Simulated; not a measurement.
**HfNCl (layers cut from the bulk crystal): band gap by G0W0 on PBE**

How far does one-shot GW move the PBE gap of HfNCl (layers cut from the bulk crystal)?

Main program and level: unnamed code; PBE, then G0W0 on it, plane waves, PAW.

Most raw output is cut from this account.

### 1. Set-up

The cell holds 6 atoms: 2 Cl, 2 Hf and 2 N. Cell: a = 3.565 Å, b = 3.565 Å, c = 39.600 Å, α = 90.0°, β = 90.0°, γ = 120.0°. It derives from HfNCl. Vacuum lies along c.

Structure file:

```cif
data_structure
_symmetry_space_group_name_H-M 'P 1'
_symmetry_Int_Tables_number 1
_cell_length_a 3.5646
_cell_length_b 3.5646
_cell_length_c 39.6000
_cell_angle_alpha 90.000
_cell_angle_beta 90.000
_cell_angle_gamma 120.000
_cell_volume 435.76
loop_
_atom_site_label
_atom_site_type_symbol
_atom_site_fract_x
_atom_site_fract_y
_atom_site_fract_z
_atom_site_occupancy
Cl1 Cl 0.60860 0.39140 0.42165 1
Hf2 Hf 0.94193 0.05807 0.46722 1
N3 N 0.27527 0.72473 0.47843 1
N4 N 0.94193 0.05807 0.52157 1
Hf5 Hf 0.27527 0.72473 0.53278 1
Cl6 Cl 0.60860 0.39140 0.57835 1
```

The start is a generated structure, not a measured one. At the settings of the band run the largest force is still 0.10 eV/Å. Spin-orbit coupling is left out unless a step names it. The Coulomb interaction is cut off across the vacuum.

### 2. Relaxing the structure

Gaps follow bond lengths, so the structure is brought to rest first.

This step: DFT, PBE-D3(BJ), plane waves, PAW; PAW set soft_1.

File input.yaml:

```yaml
crystal:
  lattice:
    - [3.5645868966, 0.0, 0.0]
    - [-1.7822934483, 3.0870228064, 0.0]
    - [0.0, 0.0, 39.6]
  atoms:
    - { symbol: Cl, position: [0.60859888, 0.39140112, 0.4216514297] }
    - { symbol: Hf, position: [0.94193222, 0.05806778, 0.467224368] }
    - { symbol: "N", position: [0.27526555, 0.72473445, 0.478434524] }
    - { symbol: "N", position: [0.94193222, 0.05806778, 0.521565476] }
    - { symbol: Hf, position: [0.27526555, 0.72473445, 0.532775632] }
    - { symbol: Cl, position: [0.60859888, 0.39140112, 0.5783485703] }
  periodic: [true, true, false]
kpoints:
  mp_grid: { grid: [9, 9, 1] }
hamiltonian:
  xc: pbe
  dispersion: d3bj
  pseudopotentials: { kind: paw, paw: { folder: soft_1 } }
scf:
  occupations: { method: fermi_dirac, width: 0.02 }
relax:
  f_tol: 0.01
  max_steps: 100
  cell: {}
```

Launch:

```console
dft run input.yaml --threads 4 --pin off --max-ram 17510MiB --backend cpu --events-out ev --progress --plain --runs-dir out
```

Run time: 16 s. Hardware: 4 threads of Arm Neoverse V2, shared host; peak memory 0.9 GiB; 59 s of CPU time.

Step by step:

```
step  energy less that of the first step (eV)  largest force component (eV/Å)  volume (Å³)
   1                                   0.0000                          0.1645       435.76
   2                                  -0.0032                          0.1124       438.19
   3                                  -0.0054                          0.0067       438.45
   4                                  -0.0055                          0.0060       438.20
  5*                                  -0.0061                          0.0061       438.20
```

Relaxation steps marked * repeat the geometry before them on a plane-wave basis chosen anew for their cell, so energy and pressure can jump there.

Forces are held to the 12 operations that the run works with; a distortion that breaks them can't arise in this run.

```
cell as run  before  after  change
      a (Å)   3.565  3.575  +0.3 %
      b (Å)   3.565  3.575  +0.3 %
```

The atoms that moved most (Å, along periodic axes as changes of fractional coordinates times the final cell, across vacuum about the mean position):

```
atom     dx     dy      dz  length
 Cl6  0.000  0.000   0.017   0.017
 Cl1  0.000  0.000  -0.017   0.017
 Hf2  0.000  0.000  -0.009   0.009
 Hf5  0.000  0.000   0.009   0.009
  N4  0.000  0.000   0.005   0.005
  N3  0.000  0.000  -0.005   0.005
```

The relaxed structure:

```xyz
6
Lattice="3.5746 0.0000 0.0000 -1.7873 3.0957 0.0000 0.0000 0.0000 39.6000" Properties=species:S:1:pos:R:3
Cl    1.4759    1.2116   16.6800
Hf    3.2632    0.1798   18.4933
N    -0.3114    2.2435   18.9406
N     3.2632    0.1798   20.6594
Hf   -0.3114    2.2435   21.1067
Cl    1.4759    1.2116   22.9200
```

### 3. The PBE band structure

The cheap functional maps the bands first; the places of the edges decide which points the dearer methods must see.

This step: DFT, PBE, plane waves, PAW; PAW set soft_1.

The cell differs from the one that the last finished run ended in (c 39.600 → 35.700 Å).

File input.yaml:

```yaml
crystal:
  lattice:
    - [3.5745666342, 0.0, 0.0]
    - [-1.7872833171, 3.0956655128, 0.0]
    - [0.0, 0.0, 35.7]
  atoms:
    - { symbol: Cl, position: [0.6085988833, 0.3914011167, 0.4126051116] }
    - { symbol: Hf, position: [0.9419322167, 0.0580677833, 0.4633982481] }
    - { symbol: "N", position: [0.27526555, 0.72473445, 0.4759285467] }
    - { symbol: "N", position: [0.9419322167, 0.0580677833, 0.5240714533] }
    - { symbol: Hf, position: [0.27526555, 0.72473445, 0.5366017519] }
    - { symbol: Cl, position: [0.6085988833, 0.3914011167, 0.5873948884] }
  periodic: [true, true, false]
kpoints:
  mp_grid: { grid: [6, 6, 1] }
  band_path:
    path:
      - [0, 0, 0]
      - [0.5, 0, 0]
      - [0.3333333333333, 0.3333333333333, 0]
      - [0, 0, 0]
    npoints: 10
hamiltonian:
  xc: pbe
  pseudopotentials: { kind: paw, paw: { folder: soft_1 } }
scf:
  occupations: { method: fermi_dirac, width: 0.02 }
  n_extra_bands: 6
output:
  eigenvalues: true
  forces: true
  stress: true
  write_density: true
  write_potential: true
  elf: true
  volumetric_format: npy
```

The job ended after 5.5 s (4 threads; peak memory 0.81 GiB; 21 s of CPU time).

This step gave:

* filled bands: 38
* gap: 2.369 eV
* valence top at: k = (0.050, 0.000, 0.000)
* conduction bottom at: K
* least direct gap: 2.539 eV
* cell height: 35.7 Å
* thickness between outer atoms: 6.240 Å
* ionisation potential (top face): 6.705 eV
* electron affinity (top face): 4.336 eV

The gap is indirect, with the least direct gap 0.17 eV higher.

The electronic bands at the labelled points (eV, zero at the top of the highest nominally filled band):

```
  point  band 35  band 36  band 37  band 38  band 39  band 40  band 41  band 42
      Γ    -1.29    -1.24    -1.24     0.00     3.51     3.51     3.99     4.62
halfway    -1.86    -1.58    -1.29    -0.36     3.85     3.86     4.52     5.03
      M    -2.13    -1.33    -0.64    -0.52     3.58     4.32     4.60     5.18
halfway    -1.88    -1.60    -0.75    -0.37     2.81     4.01     5.06     5.32
      K    -2.19    -1.29    -1.29    -0.17     2.37     3.56     5.33     5.33
halfway    -1.71    -1.48    -1.40    -0.43     3.69     4.19     4.71     4.90
      Γ    -1.29    -1.24    -1.24     0.00     3.51     3.51     3.99     4.62
```

ELF in the ca plane at fractional y = 0.058, with atoms of Hf and N within 0.2 Å of it. It is the smooth field of the valence electrons, not physical close to the nuclei.

Ten even steps from '0' (0.00) to '9' (0.86), each cell a mean:
```
00000000000000000000005999946833883000000000
00000000000000000001103799725988962000000000
00000000000000001245521244212677521244421000
00000000000000013578862113331111101588863100
00000000000000024789973136762001212799975200
00000000000000014689872135652001212699874200
00000000000000002467741112211343211467642100
00000000000000000123211477414799841122210000
00000000000000000000004899836966972000000000
```
Columns run along c (16.0 Å, from fractional 0.21 to 0.66 of the cell), rows up along a (3.6 Å). Atoms in or near the plane, at fractional coordinates: Hf at (0.46, 0.94), N at (0.52, 0.94).

Electrostatic potential energy in the ca plane at fractional y = 0.058, with atoms of Hf and N within 0.2 Å of it. With pseudopotentials it is smooth inside the atoms' cores, unlike the true potential.

Ten even steps from '0' (-38 eV) to '9' (0 eV), each cell a mean:
```
99999999999999999872022036100389999999999999
99999999999999999874000057512689999999999999
99999999999999999987433578877788999999999999
99999999999999998888777888876678888999999999
99999999999999998888888888865567888899999999
99999999999999998888888888865567888999999999
99999999999999999888666788877778899999999999
99999999999999999986200268755789999999999999
99999999999999999873011047200499999999999999
```
Columns run along c (16.0 Å, from fractional 0.25 to 0.69 of the cell; values clipped at the 3rd and 97th percentile), rows up along a (3.6 Å). Atoms in or near the plane, at fractional coordinates: Hf at (0.46, 0.94), N at (0.52, 0.94).

### 4. One-shot GW

Now the one-shot GW correction: screening in the RPA, then the self-energy of the levels asked for. This step takes PAW set soft_1 files.

This step: G0W0 on PBE, plane waves, PAW; PAW set soft_1.

input.yaml, the sections that differ from step 3:

```yaml
kpoints:
  mp_grid: { grid: [6, 6, 1] }
scf:
  occupations: { method: fixed }
  convergence: { dr2_threshold: 1.0e-10 }
gw:
  n_empty_bands: 470
  ecut_chi: 65.0
  qp_bands: [v2, c2]
  qp_kpoints: band_edges
  screening: { model: contour_deformation }
# crystal, hamiltonian: as in step 3
# output: removed
```

Run time: 3.4 min. Hardware: 4 threads; peak memory 3.3 GiB; 13 min of CPU time.

Numbers from this step:

```
bands summed                                 : 508
plane waves in the screening matrix          : 497
q-points in the mesh                         : 36
G0W0 gap on the mesh                         : 3.735 eV
k of the valence top                         : 0, 0, 0
k of the conduction bottom                   : 0.3333, 0.3333, 0
starting gap on the mesh                     : 2.371 eV
Z at the valence top                         : 0.7762
Z at the conduction bottom                   : 0.8048
least direct G0W0 gap on the computed points : 3.838 eV
```

The gap on the mesh goes from 2.37 eV to 3.74 eV, a correction of +1.36 eV. Between the two edge states, bare exchange in place of the xc potential would open the gap by 7.53 eV, and correlation takes back 6.16 eV.

Limits: finite bands, cutoff and mesh; coarse mesh for a sheet; no spin-orbit coupling. v1 is the top filled band, c1 the lowest empty one. The levels before and after the correction (eV, zero at the valence-band top of each column):

```
           conduction bottom  valence top
Kohn-Sham               2.37         0.00
     G0W0               3.74         0.00
```

```
                        level  occupation  energy (eV)
Kohn-Sham                Γ v2           2       -1.240
Kohn-Sham                Γ v1           2        0.000
Kohn-Sham             Γ c1-c2           0        3.509
Kohn-Sham  (0.333 0.333 0) v2           2       -1.286
Kohn-Sham  (0.333 0.333 0) v1           2       -0.169
Kohn-Sham  (0.333 0.333 0) c1           0        2.371
Kohn-Sham  (0.333 0.333 0) c2           0        3.562
     G0W0                Γ v2           2       -1.851
     G0W0                Γ v1           2        0.000
     G0W0             Γ c1-c2           0        4.953
     G0W0  (0.333 0.333 0) v2           2       -1.451
     G0W0  (0.333 0.333 0) v1           2       -0.102
     G0W0  (0.333 0.333 0) c1           0        3.735
     G0W0  (0.333 0.333 0) c2           0        4.965
```

The parts of the quasiparticle energy at the two band edges (eV; QP = start + Σx + Σc − Vxc):

```
 run               edge  start      Σx     Σc     Vxc     Z     QP
G0W0        valence top  -6.71  -20.91   2.65  -17.90  0.78  -7.07
G0W0  conduction bottom  -4.34  -11.75  -3.51  -16.26  0.80  -3.33
```

### 5. What spin-orbit coupling does to the gap

Spin-orbit coupling can split or shift the edges; a non-collinear run measures by how much.

This step: DFT, PBE with spin-orbit coupling, plane waves, PAW; PAW set soft_1.

Edit input.yaml of step 4 so:

```diff
@@ -14,14 +14,22 @@
 kpoints:
-  mp_grid: { grid: [6, 6, 1] }
+  mp_grid: { grid: [9, 9, 1] }
+  band_path:
+    path:
+      - [0, 0, 0]
+      - [0.5, 0, 0]
+      - [0.3333333333333, 0.3333333333333, 0]
+      - [0, 0, 0]
+    npoints: 10
 hamiltonian:
   xc: pbe
-  pseudopotentials: { kind: paw, paw: { folder: soft_1 } }
+  pseudopotentials: { kind: paw_fr, paw: { folder: soft_1 } }
 scf:
   occupations: { method: fixed }
-  convergence: { dr2_threshold: 1.0e-10 }
-gw:
-  n_empty_bands: 470
-  ecut_chi: 65.0
-  qp_bands: [v2, c2]
-  qp_kpoints: band_edges
-  screening: { model: contour_deformation }
+  n_extra_bands: 12
+magnetization:
+  noncollinear: true
+  spin_orbit: true
+output:
+  eigenvalues: true
+  forces: true
+  stress: true
```

Elapsed: 78 s, on 4 threads; peak memory 2.3 GiB.

Numbers from this step:

```yaml
filled_bands: 76
gap: 2.354 eV
valence_top_at: k = (0.050, 0.000, 0.000)
conduction_bottom_at: K
least_direct_gap: 2.519 eV
cell_height: 35.7 Å
thickness_between_outer_atoms: 6.240 Å
ionisation_potential_top_face: 6.700 eV
electron_affinity_top_face: 4.347 eV
```

The gap stands −0.02 eV against PBE.

With spin-orbit coupling the PBE gap goes from 2.369 eV to 2.354 eV, a change of −0.016 eV, read at the same corners and edge points and on the mesh. Added to the G0W0 gap, 3.734 eV (3.735 eV on the mesh, less 0.001 eV for edges off it), it gives 3.718 eV.

### 6. Outcome

* PBE gap: 2.37 eV, indirect
* G0W0 gap on the mesh: 3.74 eV, from k = Γ to k = (0.333, 0.333, 0.000)
* with the spin-orbit change: 3.72 eV
* GW settings: 6×6×1 mesh, 470 empty bands, screening to 65 eV, PAW set soft_1 files
* known limits: not at the basis limit; coarse mesh for a sheet

In words: G0W0 changes the gap by +1.36 eV, from 2.37 eV to 3.74 eV on the mesh: the valence edge shifts by −0.36 eV and the conduction edge by +1.00 eV on the run's own scale; in a sheet such absolute shifts are far from their band limit. Z is 0.78 and 0.80 at the edges, as usual for well-defined quasiparticles. The GW step took 3.4 min, about 37 times the 5.5 s of the PBE step. Bands and cutoff are finite, so the gap is not at the basis limit. The miss can reach some tenths of an eV and take either sign; the mesh is an error of its own. The mesh in the plane is coarse for a sheet; gap and any exciton binding can still move on denser ones.

[Paths, hosts, dates, memory and timing lines, banners, echoed tables and standing remarks are left out of the program output.]

[Logs are printed without paths, hosts, clocks, repeated set-up lines and the standing remarks that a program may print on its own settings, such as how far it seeks lower states.]

[Runs of the session that timed out or met a known fault of the program may be left out.]

[Cells called generated may have been cut or substituted from an entry of the Crystallography Open Database or the Materials Project.]

[Hosts, paths, dates, database ids (printed as entryN), source tags and the programs' standing remarks are cut or masked in the printed files.]
